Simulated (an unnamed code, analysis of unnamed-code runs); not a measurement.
# Preparing SrClF (P4/nmm) as a host crystal, part 2 of 2

Aim: the runs on the perfect crystal SrClF (P4/nmm) that a defect calculation needs first.

unnamed code; plane-wave PAW DFT, LDA; single point of the host's primitive cell on a dense mesh (the session's first sound run).

So far: The structure; Primitive cell on a dense mesh; Self-consistent run; Defect free supercell relaxed from its symmetric sites.

### Step 5. Defect free supercell relaxed from displaced atoms

This step: plane-wave PAW DFT, LDA; relaxation of the defect-free supercell from random displacements, a test of the host's stability (unnamed code).

Input file pristine.rattled/input.yaml:

```yaml
crystal:
  lattice:
    - [-4.0181288922, 4.0181288922, 6.7982137838]
    - [4.0181288922, -4.0181288922, 6.7982137838]
    - [4.0181288922, 4.0181288922, -6.7982137838]
  atoms:
    - { symbol: Sr, position: [0.1490293767, 0.3990293767, 0.75] }
    - { symbol: Sr, position: [0.1490293767, 0.8990293767, 0.25] }
    - { symbol: Sr, position: [0.6490293767, 0.3990293767, 0.25] }
    - { symbol: Sr, position: [0.6490293767, 0.8990293767, 0.75] }
    - { symbol: Sr, position: [0.1009706233, 0.3509706233, 0.25] }
    - { symbol: Sr, position: [0.1009706233, 0.8509706233, 0.75] }
    - { symbol: Sr, position: [0.6009706233, 0.3509706233, 0.75] }
    - { symbol: Sr, position: [0.6009706233, 0.8509706233, 0.25] }
    - { symbol: Cl, position: [0.321947629, 0.071947629, 0.75] }
    - { symbol: Cl, position: [0.321947629, 0.571947629, 0.25] }
    - { symbol: Cl, position: [0.821947629, 0.071947629, 0.25] }
    - { symbol: Cl, position: [0.821947629, 0.571947629, 0.75] }
    - { symbol: Cl, position: [0.428052371, 0.178052371, 0.25] }
    - { symbol: Cl, position: [0.428052371, 0.678052371, 0.75] }
    - { symbol: Cl, position: [0.928052371, 0.178052371, 0.75] }
    - { symbol: Cl, position: [0.928052371, 0.678052371, 0.25] }
    - { symbol: F, position: [0.25, 0.25, 0.5] }
    - { symbol: F, position: [0.25, 0.75, 0.0] }
    - { symbol: F, position: [0.75, 0.25, 0.0] }
    - { symbol: F, position: [0.75, 0.75, 0.5] }
    - { symbol: F, position: [0.0, 0.0, 0.0] }
    - { symbol: F, position: [0.0, 0.5, 0.5] }
    - { symbol: F, position: [0.5, 0.0, 0.5] }
    - { symbol: F, position: [0.5, 0.5, 0.0] }
basis:
  ecutwfc: 420
  xc_grid: 2
hamiltonian:
  xc: lda
kpoints:
  mp_grid: { grid: [1, 1, 1] }
scf:
  occupations: { method: fermi_dirac, width: 0.01 }
  max_iter: 80
output:
  forces: true
relax:
  f_tol: 0.01
  max_steps: 120
  random_displacement: { amplitude: 0.08, seed: 57 }
checkpoint:
  write: "../pristine.rattled.run"
  compress: false
  write_wavefunctions: false
  write_every: 100000
```

Run with:

```sh
dft run input.yaml --threads 4 --pin off --max-ram 7536MiB --backend cpu --events-out ev --progress --plain --runs-dir out
```

Numbers of over 12 decimals in the logs are rounded to 6 here.

What it wrote:

```text
[...]
Crystal: 24 atoms, lattice volume = 439.038 Å³
Basis set: ecut = 420 eV, 8603 PW (Γ), exchange–correlation on 120×120×120 points (8 copies of the dense FFT grid, shifted against one another)
Bands: 120, of which v1, the nominal top of the filled ones, is band 96 counted from 1 (95 counted from 0)
Symmetry: 1 space group operations
k-points: 1
[...]
SCF iter   1: F=—  HF=-42314.496558 eV  |F-HF|=—  |Δ(HF+E_count)|=         —  Δρ=1.25e-2  dr2=4.88e-1  ethr=1.77e-3  ⟨swp⟩=12.0  Hψ=769  notcnv=0
[...]
SCF iter   7: F=-42314.362641 eV  HF=-42314.362641 eV  |F-HF|=1.96e-8  |Δ(HF+E_count)|=   7.73e-8  Δρ=6.32e-6  dr2=1.34e-7  ethr=1.30e-9  ⟨swp⟩=5.0  Hψ=435  notcnv=0
SCF 1 converged in 7 iterations: F = -42314.362641 eV  dr2 = 1.34e-7
[...]
relax step   1: F+E_penalty+E_count = -42314.36264068 eV  Δ(F+E_penalty+E_count) = +0.000e0 eV  max|allowed force component| = 6.444e-1 eV/Å  Δτ_max = 0.0000 Å  (7 SCF iters, dr2 threshold 2.50e-6 eV, accepted)
[... the SCF cycles and remarks between the steps are left out from here to the last step ...]
relax step   2: F+E_penalty+E_count = -42314.51758883 eV  Δ(F+E_penalty+E_count) = -1.549e-1 eV  max|allowed force component| = 5.654e-1 eV/Å  Δτ_max = 0.1524 Å  (6 SCF iters, dr2 threshold 2.60e-5 eV, accepted)
relax step   3: F+E_penalty+E_count = -42314.68403524 eV  Δ(F+E_penalty+E_count) = -1.664e-1 eV  max|allowed force component| = 1.519e-2 eV/Å  Δτ_max = 0.0730 Å  (5 SCF iters, dr2 threshold 2.00e-5 eV, accepted)
relax step   4: F+E_penalty+E_count = -42314.68403752 eV  Δ(F+E_penalty+E_count) = -2.284e-6 eV  max|allowed force component| = 1.503e-2 eV/Å  Δτ_max = 0.0000 Å  (4 SCF iters, accepted)
SCF iter   1: F=—  HF=-42314.683341 eV  |F-HF|=—  |Δ(HF+E_count)|=         —  Δρ=2.47e-4  dr2=2.79e-4  ethr=2.52e-6  ⟨swp⟩=4.0  Hψ=209  notcnv=0  defer=17
[...]
SCF iter   5: F=-42314.684246 eV  HF=-42314.684246 eV  |F-HF|=6.89e-9  |Δ(HF+E_count)|=   1.72e-7  Δρ=2.86e-6  dr2=2.54e-8  ethr=5.21e-11  ⟨swp⟩=3.0  Hψ=504  notcnv=0
SCF 5 converged in 5 iterations: F = -42314.684246 eV  dr2 = 2.54e-8
relax step   5: F+E_penalty+E_count = -42314.68424603 eV  Δ(F+E_penalty+E_count) = -2.085e-4 eV  max|allowed force component| = 1.432e-3 eV/Å  Δτ_max = 0.0037 Å  (5 SCF iters, accepted)
SCF converged after 5 iterations
Free energy (F): -42314.684246 eV
[...]
Internal energy: -42314.684246 eV  (E = F + TS)
E sigma→0 (E₀):  -42314.684246 eV
Fermi energy:    7.924330 eV
[...]
--- Forces (eV/Å), atoms counted from 1 ---
  atom   1  Sr     0.00012353     0.00019650    -0.00071754
  atom   2  Sr    -0.00007332     0.00002649    -0.00070738
  atom   3  Sr    -0.00024526     0.00027718    -0.00076026
  atom   4  Sr     0.00010584    -0.00017056    -0.00094860
  atom   5  Sr    -0.00030638    -0.00011643     0.00136744
  atom   6  Sr     0.00000910     0.00041996     0.00090658
  atom   7  Sr     0.00015234    -0.00003061     0.00032450
  atom   8  Sr     0.00016189    -0.00009141     0.00067982
  atom   9  Cl     0.00076414    -0.00027445    -0.00075072
  atom  10  Cl    -0.00007292     0.00049779    -0.00013800
  atom  11  Cl     0.00025091    -0.00000050    -0.00099711
  atom  12  Cl    -0.00009162    -0.00014775    -0.00143224
  atom  13  Cl    -0.00052980     0.00022341     0.00069876
  atom  14  Cl     0.00035929     0.00014810     0.00074960
  atom  15  Cl     0.00018449    -0.00031146     0.00066112
  atom  16  Cl    -0.00037319     0.00028662     0.00129346
  atom  17  F     -0.00006258     0.00013119    -0.00029932
  atom  18  F      0.00049034    -0.00015462    -0.00038644
  atom  19  F     -0.00010504     0.00002173     0.00004030
  atom  20  F      0.00014663    -0.00018470     0.00024793
  atom  21  F      0.00022861    -0.00020578    -0.00032604
  atom  22  F     -0.00042885    -0.00017059     0.00050622
  atom  23  F     -0.00035969     0.00000909    -0.00031804
  atom  24  F     -0.00033715    -0.00031501     0.00030103
  max |Σ_I F_I| component: 6.42e-5 eV/Å
--- Relaxed structure (5 steps of the walk, 5 accepted, 0 SCFs on fresh bases) ---
  F+E_penalty+E_count = -42314.68424603 eV   max|allowed force component| = 1.432e-3 eV/Å
  atoms:
    - { symbol: Sr, position: [0.151539, 0.401737, 0.751950] }
    - { symbol: Sr, position: [0.151551, 0.901747, 0.251953] }
    - { symbol: Sr, position: [0.651515, 0.401745, 0.251944] }
    - { symbol: Sr, position: [0.651544, 0.901748, 0.751946] }
    - { symbol: Sr, position: [0.103757, 0.353983, 0.251966] }
    - { symbol: Sr, position: [0.103765, 0.853975, 0.751940] }
    - { symbol: Sr, position: [0.603790, 0.353998, 0.751959] }
    - { symbol: Sr, position: [0.603781, 0.853985, 0.251945] }
    - { symbol: Cl, position: [0.324304, 0.074444, 0.751919] }
    - { symbol: Cl, position: [0.324228, 0.574498, 0.251927] }
    - { symbol: Cl, position: [0.824289, 0.074490, 0.251927] }
    - { symbol: Cl, position: [0.824329, 0.574521, 0.751984] }
    - { symbol: Cl, position: [0.431018, 0.181271, 0.251970] }
    - { symbol: Cl, position: [0.431024, 0.681205, 0.751922] }
    - { symbol: Cl, position: [0.931043, 0.181216, 0.751948] }
    - { symbol: Cl, position: [0.930988, 0.681244, 0.251957] }
    - { symbol: F, position: [0.252664, 0.252870, 0.501961] }
    - { symbol: F, position: [0.252684, 0.752864, 0.001946] }
    - { symbol: F, position: [0.752650, 0.252871, 0.001951] }
    - { symbol: F, position: [0.752640, 0.752852, 0.501942] }
    - { symbol: F, position: [0.002673, 0.002866, 0.001952] }
    - { symbol: F, position: [0.002639, 0.502863, 0.501967] }
    - { symbol: F, position: [0.502674, 0.002887, 0.501958] }
    - { symbol: F, position: [0.502651, 0.502860, 0.001963] }
```

It took 3.7 s on 4 threads of AMD EPYC 9R14 (Zen 4), shared host; peak memory 0.55 GiB; 12 s of CPU time.

The steps of the relaxation:

| step | energy less that of the first step (eV) | largest force component (eV/Å) |
| --- | --- | --- |
| 1 | 0.0000 | 0.6444 |
| 2 | -0.1549 | 0.5654 |
| 3 | -0.3214 | 0.0152 |
| 4 | -0.3214 | 0.0150 |
| 5 | -0.3216 | 0.0014 |

The relaxation ends 13 meV an atom lower than the displaced start, with a largest force component of 0.0014 eV/Å.

### Step 6. What came out

| Property | Result |
| --- | --- |
| supercell relaxed in its symmetry less the displaced and relaxed one | 0.000 eV |
| energy an atom at the zone centre alone less that on the dense mesh | 0.025 eV |

What this shows: Step 5: The energy fell by 0.322 eV from the randomly displaced start; the atoms end within 0.005 Å of the sites as typed, once the mean shift is taken out. The displaced cell ends within 0.01 eV of the symmetric one relaxed in its symmetry, so no lower structure shows in this supercell. All at zero temperature.

[Logs are printed without paths, hosts, clocks, repeated set-up lines and the standing remarks that a program may print on its own settings, such as how far it seeks lower states.]

[Hosts, paths, dates, database ids (printed as entryN), source tags and the programs' standing remarks are cut or masked in the printed files.]

[Runs of the host that timed out are not shown.]

[For some hosts the program warned that the k-mesh of the response run may be too coarse for force constants and the static dielectric constant; such warnings are not always shown.]
